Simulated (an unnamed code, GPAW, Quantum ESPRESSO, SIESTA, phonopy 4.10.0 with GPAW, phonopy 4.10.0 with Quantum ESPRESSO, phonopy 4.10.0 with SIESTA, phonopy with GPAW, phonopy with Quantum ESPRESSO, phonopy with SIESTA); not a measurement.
## WC (Qusongite): frozen phonons in the unit cell

Wanted: relaxed cell and Γ modes of WC (Qusongite), from more than one program.

Calculated with Quantum ESPRESSO 7.5; DFT LDA, scalar-relativistic, plane waves, JTH PAW pseudopotentials (first level).

Most raw output is cut from this account.

### Step 1. Starting point

The structure is hexagonal, space group P-6m2 (No. 187). The conventional cell has a = 2.907 Å, b = 2.907 Å, c = 2.837 Å, α = 90.00°, β = 90.00°, γ = 120.00°. Nearest to W lie 6 C at 2.20 Å. Nearest to C lie 6 W at 2.20 Å. Farther neighbours are not listed.

As a file:

```cif
data_structure
_symmetry_space_group_name_H-M 'P 1'
_symmetry_Int_Tables_number 1
_cell_length_a 2.9065
_cell_length_b 2.9065
_cell_length_c 2.8366
_cell_angle_alpha 90.000
_cell_angle_beta 90.000
_cell_angle_gamma 120.000
_cell_volume 20.75
loop_
_atom_site_label
_atom_site_type_symbol
_atom_site_fract_x
_atom_site_fract_y
_atom_site_fract_z
_atom_site_occupancy
W1 W 0.00000 0.00000 0.00000 1
C2 C 0.66667 0.33333 0.50000 1
```

### Step 2. A probe with smearing

A cheap run with smearing and empty bands tells whether the crystal has a gap, which sets the smearing width and the k meshes later on.

This step: DFT LDA, scalar-relativistic, plane waves, PAW; PAW set soft_1 (unnamed code).

input.yaml

```yaml
crystal:
  lattice:
    - [2.9065, 0.0, 0.0]
    - [-1.45325, 2.5171028361, 0.0]
    - [0.0, 0.0, 2.8366]
  atoms:
    - { symbol: W, position: [0.0, 0.0, 0.0] }
    - { symbol: C, position: [0.6666666667, 0.3333333333, 0.5] }
kpoints:
  mp_grid: { grid: [9, 9, 6] }
hamiltonian:
  xc: lda
  pseudopotentials: { kind: paw, paw: { folder: soft_1 }, xc_functional: pbe }
scf:
  occupations: { method: gaussian, width: 0.1 }
output:
  forces: true
  stress: true
  eigenvalues: true
```

On the command line:

```console
$ dft run input.yaml --threads 4 --pin off --max-ram 9216MiB --backend cpu --events-out ev --progress --plain --runs-dir out
```

It took 0.53 s on 4 threads of Arm Neoverse V2, shared host; peak memory 0.27 GiB; 1.5 s of CPU time.

Numbers from this step:

```
pressure          : -9.566 GPa
volume per atom   : 10.38 Å³
gap on the k-mesh : 0 eV
```

No gap opens on this mesh, so smearing is kept; the start stands at -9.6 GPa.

### Step 3. Relaxing the cell, Quantum ESPRESSO LDA

A level has its own equilibrium cell, which is sought here; levels that aren't relaxed below take the first one's cell. Plane waves with JTH PAW potentials: the basis doesn't move with the atoms and converges with the cutoff.

This step: DFT LDA, scalar-relativistic, plane waves, JTH PAW pseudopotentials (Quantum ESPRESSO 7.5).

relax.py

```python
import os
import numpy as np
from ase.io import read, write
from ase.calculators.espresso import Espresso, EspressoProfile
from ase.constraints import FixSymmetry
from ase.optimize import BFGS
from ase.filters import FrechetCellFilter

def calculator(label):
    return Espresso(profile=EspressoProfile(command='mpirun -n 4 pw.x -nk 4', pseudo_dir=os.path.abspath('pseudo')), directory=label,
                    pseudopotentials={'W': 'W.upf', 'C': 'C.upf'}, kpts=(18, 18, 14),
                    input_data=dict(ecutwfc=68.0, ecutrho=340.0, occupations='smearing', smearing='fd', degauss=0.00735, conv_thr=1e-10,
                                    mixing_beta=0.7, electron_maxstep=200, tprnfor=True, tstress=True))

atoms = read('POSCAR')
atoms.set_constraint(FixSymmetry(atoms, symprec=1e-3))
atoms.calc = calculator('relax')
opt = BFGS(FrechetCellFilter(atoms), trajectory='relax.traj')
if not opt.run(fmax=0.002, steps=80):
    raise RuntimeError('relaxation not converged')
print('cell', atoms.cell.cellpar().round(4), 'volume per atom', round(atoms.get_volume() / len(atoms), 4))
```

POSCAR

```
W  C 
 1.0000000000000000
     2.9064999999999999    0.0000000000000000    0.0000000000000000
    -1.4532499999999999    2.5171028360999999    0.0000000000000000
     0.0000000000000000    0.0000000000000000    2.8365999999999998
 W   C  
   1   1
Direct
  0.0000000000000000  0.0000000000000000  0.0000000000000000
  0.6666666667000000  0.3333333333000000  0.5000000000000000
```

On the command line:

```console
$ python relax.py
```

Relaxation path:

| step | energy less that of the first step (eV) | volume (Å³) |
| --- | --- | --- |
| 1 | 0.0000 | 20.75 |
| 2 | -0.0123 | 20.47 |
| 3 | -0.0151 | 20.26 |
| 4 | -0.0151 | 20.26 |
| 5 | -0.0151 | 20.26 |
| 6 | -0.0151 | 20.26 |

| conventional cell, symmetrised | before | after | change |
| --- | --- | --- | --- |
| a (Å) | 2.907 | 2.884 | -0.8 % |
| b (Å) | 2.907 | 2.884 | -0.8 % |
| c (Å) | 2.837 | 2.812 | -0.9 % |
| volume (Å³/atom) | 10.38 | 10.13 | -2.4 % |

Final coordinates:

```cif
data_structure
_symmetry_space_group_name_H-M 'P 1'
_symmetry_Int_Tables_number 1
_cell_length_a 2.8843
_cell_length_b 2.8843
_cell_length_c 2.8120
_cell_angle_alpha 90.000
_cell_angle_beta 90.000
_cell_angle_gamma 120.000
_cell_volume 20.26
loop_
_atom_site_label
_atom_site_type_symbol
_atom_site_fract_x
_atom_site_fract_y
_atom_site_fract_z
_atom_site_occupancy
W1 W 0.00000 0.00000 0.00000 1
C2 C 0.66667 0.33333 0.50000 1
```

Worked out from the results:

| Item | Value |
| --- | --- |
| volume per atom | 10.13 Å³ |

The cutoff is raised for this step, since the stress converges more slowly than the forces and a low one would shrink the cell.

### Step 4. Forces on displaced atoms, Quantum ESPRESSO LDA (own cell)

At the zone centre all cells move alike, so single atoms of the unit cell are moved, by 0.02 Å along the few directions that symmetry leaves unlike.

forces.py

```python
import os
import numpy as np
from ase.io import read, write
from ase.calculators.espresso import Espresso, EspressoProfile
from glob import glob

def calculator(label):
    return Espresso(profile=EspressoProfile(command='mpirun -n 4 pw.x -nk 4', pseudo_dir=os.path.abspath('pseudo')), directory=label,
                    pseudopotentials={'W': 'W.upf', 'C': 'C.upf'}, kpts=(18, 18, 14),
                    input_data=dict(ecutwfc=50.0, ecutrho=250.0, occupations='smearing', smearing='fd', degauss=0.00735, conv_thr=1e-10,
                                    mixing_beta=0.7, electron_maxstep=200, tprnfor=True, tstress=False))

forces = []
for name in sorted(glob('POSCAR-*')):
    atoms = read(name, format='vasp')
    atoms.calc = calculator(name.replace('POSCAR', 'disp'))
    forces.append(atoms.get_forces())
    print(name, 'energy', round(atoms.get_potential_energy(), 6), 'eV  largest force', round(float(abs(forces[-1]).max()), 5), 'eV/A', flush=True)
np.save('forces.npy', np.array(forces))
```

POSCAR

```
W  C 
 1.0000000000000000
     2.8843204351873668    0.0000000000000000    0.0000000000000000
    -1.4421602175936834    2.4978947695268472    0.0000000000000000
     0.0000000000000000    0.0000000000000000    2.8120297999999999
 W   C  
   1   1
Direct
  0.0000000000000000  0.0000000000000000  0.0000000000000000
  0.6666666666666666  0.3333333333333333  0.4999999999999999
```

displace.py

```python
import phonopy
from phonopy.interface.calculator import read_crystal_structure, write_supercells_with_displacements

cell, info = read_crystal_structure('POSCAR', interface_mode='vasp')
ph = phonopy.Phonopy(cell, supercell_matrix=[1, 1, 1], primitive_matrix='P')
ph.generate_displacements(distance=0.02)
write_supercells_with_displacements('vasp', ph.supercell, ph.supercells_with_displacements)
ph.save('phonopy_disp.yaml')
print(len(ph.supercells_with_displacements), 'displaced supercells of', len(ph.supercell), 'atoms')
```

On the command line:

```console
$ python displace.py
$ python forces.py
```

The largest force component is 0.24 eV/Å. The forces are taken at 50 Ry, well under the cutoff of the relaxation, so they carry a larger basis error.

### Step 5. From forces to phonons, Quantum ESPRESSO LDA (own cell)

Forces over shifts give the constants, symmetry fills in the rest, and the drift of the forces is removed so that the acoustic modes vanish at Γ.

phonons.py

```python
import numpy as np
import phonopy

ph = phonopy.load('phonopy_disp.yaml', produce_fc=False, is_nac=False)
f = np.load('forces.npy')
ph.forces = f - f.mean(axis=1, keepdims=True)
ph.produce_force_constants()
ph.symmetrize_force_constants()
ph.run_qpoints([[0, 0, 0]])
print('THz', np.round(ph.qpoints.frequencies[0], 3))
ph.set_irreps([0, 0, 0], degeneracy_tolerance=0.05)
ph.show_irreps()
```

On the command line:

```console
$ python phonons.py
```

Numbers from this step:

| Quantity | Value |
| --- | --- |
| highest optical zone-centre mode (no LO-TO term) | 630.8 cm⁻¹ |
| lowest optical zone-centre mode | 600 cm⁻¹ |

No LO-TO term; unit eigenvectors of the mass-weighted matrix. The modes at Γ (shares of kinetic energy by element, %):

| mode | frequency (cm⁻¹) | W % | C % |
| --- | --- | --- | --- |
| 1 | 0.0 | 94 | 6 |
| 2 | 0.0 | 94 | 6 |
| 3 | 0.0 | 94 | 6 |
| 4 | 600.0 | 6 | 94 |
| 5 | 630.8 | 6 | 94 |
| 6 | 630.8 | 6 | 94 |

Displacements in mode 4 (600.0 cm⁻¹), the largest set to 1:
```
W1   0.00  0.00 -0.07
C2   0.00  0.00  1.00
```

Displacements in mode 5 (630.8 cm⁻¹), the largest set to 1:
```
W1  -0.07  0.00  0.00
C2   1.00  0.00  0.00
```

The lowest optical mode at Γ lies at 600 cm⁻¹.

### Step 6. Relaxing the cell, GPAW LDA

A level has its own equilibrium cell, which is sought here; levels that aren't relaxed below take the first one's cell. Plane waves don't move with the atoms and converge with the cutoff; the PAW setups add fixed atomic parts.

This step: DFT LDA, scalar-relativistic, plane waves, GPAW PAW setups (GPAW 26.7.0).

relax.py

```python
import os
import numpy as np
from ase.io import read, write
from gpaw import GPAW, PW, FermiDirac
from ase.constraints import FixSymmetry
from ase.optimize import BFGS
from ase.filters import FrechetCellFilter

def calculator(label):
    return GPAW(mode=PW(850), xc='LDA', kpts={'size': (18, 18, 14), 'gamma': True}, occupations=FermiDirac(0.1),
                convergence={'forces': 1e-4, 'density': 1e-7}, maxiter=200, txt=label + '.txt')

atoms = read('POSCAR')
atoms.set_constraint(FixSymmetry(atoms, symprec=1e-3))
atoms.calc = calculator('relax')
opt = BFGS(FrechetCellFilter(atoms), trajectory='relax.traj')
if not opt.run(fmax=0.002, steps=80):
    raise RuntimeError('relaxation not converged')
print('cell', atoms.cell.cellpar().round(4), 'volume per atom', round(atoms.get_volume() / len(atoms), 4))
```

POSCAR is that of step 4.

On the command line:

```console
$ mpirun -n 4 gpaw python relax.py
```

Step by step:

| step | energy less that of the first step (eV) | volume (Å³) |
| --- | --- | --- |
| 1 | 0.0000 | 20.26 |
| 2 | -0.0004 | 20.21 |
| 3 | -0.0005 | 20.17 |
| 4 | -0.0005 | 20.17 |

| conventional cell, symmetrised | before | after | change |
| --- | --- | --- | --- |
| a (Å) | 2.884 | 2.880 | -0.1 % |
| b (Å) | 2.884 | 2.880 | -0.1 % |
| c (Å) | 2.812 | 2.807 | -0.2 % |
| volume (Å³/atom) | 10.13 | 10.08 | -0.5 % |

Final coordinates:

```
CELL_PARAMETERS angstrom
2.88013 0.00000 0.00000
-1.44006 2.49426 0.00000
0.00000 0.00000 2.80704
ATOMIC_POSITIONS crystal
W 0.00000 0.00000 0.00000
C 0.66667 0.33333 0.50000
```

Numbers from this step:

```
volume per atom : 10.08 Å³
```

Its volume is 0.5 % below that of the first level. The cutoff is raised for this step, since the stress converges more slowly than the forces and a low one would shrink the cell.

### Step 7. Displaced cells, GPAW LDA (own cell)

forces.py

```python
import os
import numpy as np
from ase.io import read, write
from gpaw import GPAW, PW, FermiDirac
from glob import glob
from ase.parallel import parprint, world

def calculator(label):
    return GPAW(mode=PW(650), xc='LDA', kpts={'size': (18, 18, 14), 'gamma': True}, occupations=FermiDirac(0.1),
                convergence={'forces': 1e-4, 'density': 1e-7}, maxiter=200, txt=label + '.txt')

forces = []
for name in sorted(glob('POSCAR-*')):
    atoms = read(name, format='vasp')
    atoms.calc = calculator(name.replace('POSCAR', 'disp'))
    forces.append(atoms.get_forces())
    parprint(name, 'energy', round(atoms.get_potential_energy(), 6), 'eV  largest force', round(float(abs(forces[-1]).max()), 5), 'eV/A', flush=True)
if world.rank == 0:
    np.save('forces.npy', np.array(forces))
```

POSCAR

```
W  C 
 1.0000000000000000
     2.8801286882401551    0.0000000000000000    0.0000000000000000
    -1.4400643191200775    2.4942646246180824    0.0000000000000000
     0.0000000000000000    0.0000000000000000    2.8070417000000001
 W   C  
   1   1
Direct
  0.0000000000000000  0.0000000000000000  0.0000000000000000
  0.6666666666666666  0.3333333333333333  0.5000000000000000
```

displace.py is that of step 4.

On the command line:

```console
$ python displace.py
$ mpirun -n 4 gpaw python forces.py
```

Worked out from the results:

```yaml
net_force_left_over_by_displaced_cell: 0, 0 eV/Å
```

The largest force component is 0.24 eV/Å. The forces are taken at 650 eV, well under the cutoff of the relaxation, so they carry a larger basis error.

### Step 8. Force constants by phonopy, GPAW LDA (own cell)

phonons.py is that of step 5.

On the command line:

```console
$ python phonons.py
```

Numbers from this step:

* highest optical zone-centre mode (no LO-TO term): 631.9 cm⁻¹
* lowest optical zone-centre mode: 600.4 cm⁻¹

No LO-TO term; unit eigenvectors of the mass-weighted matrix. Modes at Γ, with each element's share of the kinetic energy:

| mode | frequency (cm⁻¹) | W % | C % |
| --- | --- | --- | --- |
| 1 | 0.0 | 94 | 6 |
| 2 | 0.0 | 94 | 6 |
| 3 | 0.0 | 94 | 6 |
| 4 | 600.4 | 6 | 94 |
| 5 | 631.9 | 6 | 94 |
| 6 | 631.9 | 6 | 94 |

The highest optical mode goes from 630.8 cm⁻¹ in the first level to 631.9 cm⁻¹, in a cell 0.5 % smaller.

### Step 9. The two compared: Quantum ESPRESSO LDA JTH PAW 50 (own cell) and GPAW LDA 650 (own cell)

Modes are matched by rank at each shared wavevector, so modes of unlike symmetry can be paired where their order differs.

Numbers from this step:

* root-mean-square difference: 0.93 cm⁻¹
* largest difference: 1.09 cm⁻¹

Mode numbers are those of the first run; the acoustic modes at Γ are left out. Frequencies side by side, by row:

| q (reciprocal lattice) | mode | Quantum ESPRESSO LDA JTH PAW 50 (own cell) (cm⁻¹) | GPAW LDA 650 (own cell) (cm⁻¹) |
| --- | --- | --- | --- |
| 0 0 0 | 4 | 600 | 600.4 |
| 0 0 0 | 5 | 630.8 | 631.9 |
| 0 0 0 | 6 | 630.8 | 631.9 |

The largest difference on the solved modes is 1.09 cm⁻¹, 0.17 % of the first level's highest frequency.

### Step 10. Displaced cells, SIESTA LDA TZP

Strictly confined atomic orbitals (TZP) keep the basis small; forces then carry an error of the basis and a ripple from the real-space grid.

This step: DFT LDA, numerical atomic orbitals (TZP), PseudoDojo norm-conserving pseudopotentials converted to PSML (SIESTA 5.4.2).

forces.py

```python
import os
import numpy as np
from ase.io import read, write
from ase.units import Rydberg
from ase.calculators.siesta import Siesta
from ase.calculators.siesta.parameters import Species
from glob import glob

def calculator(label):
    return Siesta(label='siesta', directory=label, command='mpirun -n 4 siesta < PREFIX.fdf > PREFIX.out', xc='PW92', basis_set='TZP',
                  energy_shift=0.002 * Rydberg, mesh_cutoff=800 * Rydberg, spin='non-polarized', pseudo_path=os.path.abspath('pseudo'), symlink_pseudos=True,
                  species=[Species(symbol=e, basis_set='TZP', pseudopotential=e + '.psml') for e in ['W', 'C']],
                  fdf_arguments={'kgrid.MonkhorstPack': ['18 0 0 0.0', '0 18 0 0.0', '0 0 14 0.0'], 'SCF.DM.Tolerance': 1e-6, 'MaxSCFIterations': 200, 'SCF.MustConverge': True,
                                 'ElectronicTemperature': '0.1 eV', 'SCF.Mixer.Weight': 0.2, 'SCF.Mixer.History': 8, 'Diag.ParallelOverK': True,
                                 'Grid.CellSampling': ['0.5 0.5 0.0', '0.5 0.0 0.5', '0.0 0.5 0.5']})

forces = []
for name in sorted(glob('POSCAR-*')):
    atoms = read(name, format='vasp')
    atoms.calc = calculator(name.replace('POSCAR', 'disp'))
    forces.append(atoms.get_forces())
    print(name, 'energy', round(atoms.get_potential_energy(), 6), 'eV  largest force', round(float(abs(forces[-1]).max()), 5), 'eV/A', flush=True)
np.save('forces.npy', np.array(forces))
```

POSCAR

```
W  C 
 1.0000000000000000
     2.8843204351873668    0.0000000000000000    0.0000000000000000
    -1.4421602175936834    2.4978947695268472    0.0000000000000000
     0.0000000000000000    0.0000000000000000    2.8120297999999999
 W   C  
   1   1
Direct
  0.0000000000000000  0.0000000000000000  0.0000000000000000
  0.6666666666666666  0.3333333333333333  0.4999999999999999
```

displace.py is that of step 7.

On the command line:

```console
$ python displace.py
$ python forces.py
```

Numbers from this step:

| Property | Result |
| --- | --- |
| net force left over, by displaced cell | 4.50e-4, 2.90e-4 eV/Å |

The largest force component is 0.25 eV/Å.

### Step 11. Force constants by phonopy, SIESTA LDA TZP

phonons.py is that of step 8.

On the command line:

```console
$ python phonons.py
```

Worked out from the results:

* highest optical zone-centre mode (no LO-TO term): 649.8 cm⁻¹
* lowest optical zone-centre mode: 613.5 cm⁻¹

No LO-TO term; unit eigenvectors of the mass-weighted matrix. Modes at Γ, with each element's share of the kinetic energy:

| mode | frequency (cm⁻¹) | W % | C % |
| --- | --- | --- | --- |
| 1 | 0.0 | 94 | 6 |
| 2 | 0.0 | 94 | 6 |
| 3 | 0.0 | 94 | 6 |
| 4 | 613.5 | 6 | 94 |
| 5 | 649.8 | 6 | 94 |
| 6 | 649.8 | 6 | 94 |

Displacements in mode 4 (613.5 cm⁻¹), the largest set to 1:
```
W1   0.00  0.00 -0.07
C2   0.00  0.00  1.00
```

Displacements in mode 5 (649.8 cm⁻¹), the largest set to 1:
```
W1  -0.07  0.00  0.00
C2   1.00  0.00  0.00
```

The highest optical mode goes from 631 cm⁻¹ in the first level to 650 cm⁻¹ in the same cell.

### Step 12. Side by side: Quantum ESPRESSO LDA JTH PAW 50 (own cell) and SIESTA LDA TZP

Modes are paired by rank here, not by symmetry.

Worked out from the results:

- root-mean-square difference: 17.39 cm⁻¹
- largest difference: 19.03 cm⁻¹

Mode numbers are those of the first run; the acoustic modes at Γ are left out. Frequencies side by side, by row:

| q (reciprocal lattice) | mode | Quantum ESPRESSO LDA JTH PAW 50 (own cell) (cm⁻¹) | SIESTA LDA TZP (cm⁻¹) |
| --- | --- | --- | --- |
| 0 0 0 | 4 | 600 | 613.5 |
| 0 0 0 | 5 | 630.8 | 649.8 |
| 0 0 0 | 6 | 630.8 | 649.8 |

The largest difference on the solved modes is 19.0 cm⁻¹, 3.0 % of the first level's highest frequency, between 631 and 650 cm⁻¹ as paired by rank.

(Part 1 of 2 ends here.)

[Host names and launcher messages were left out of these logs when they were recorded.]

[Logs are printed without paths, hosts, clocks, repeated set-up lines and the standing remarks that a program may print on its own settings, such as how far it seeks lower states.]

[Hosts, paths, dates, database ids (printed as entryN), source tags and the programs' standing remarks are cut or masked in the printed files.]
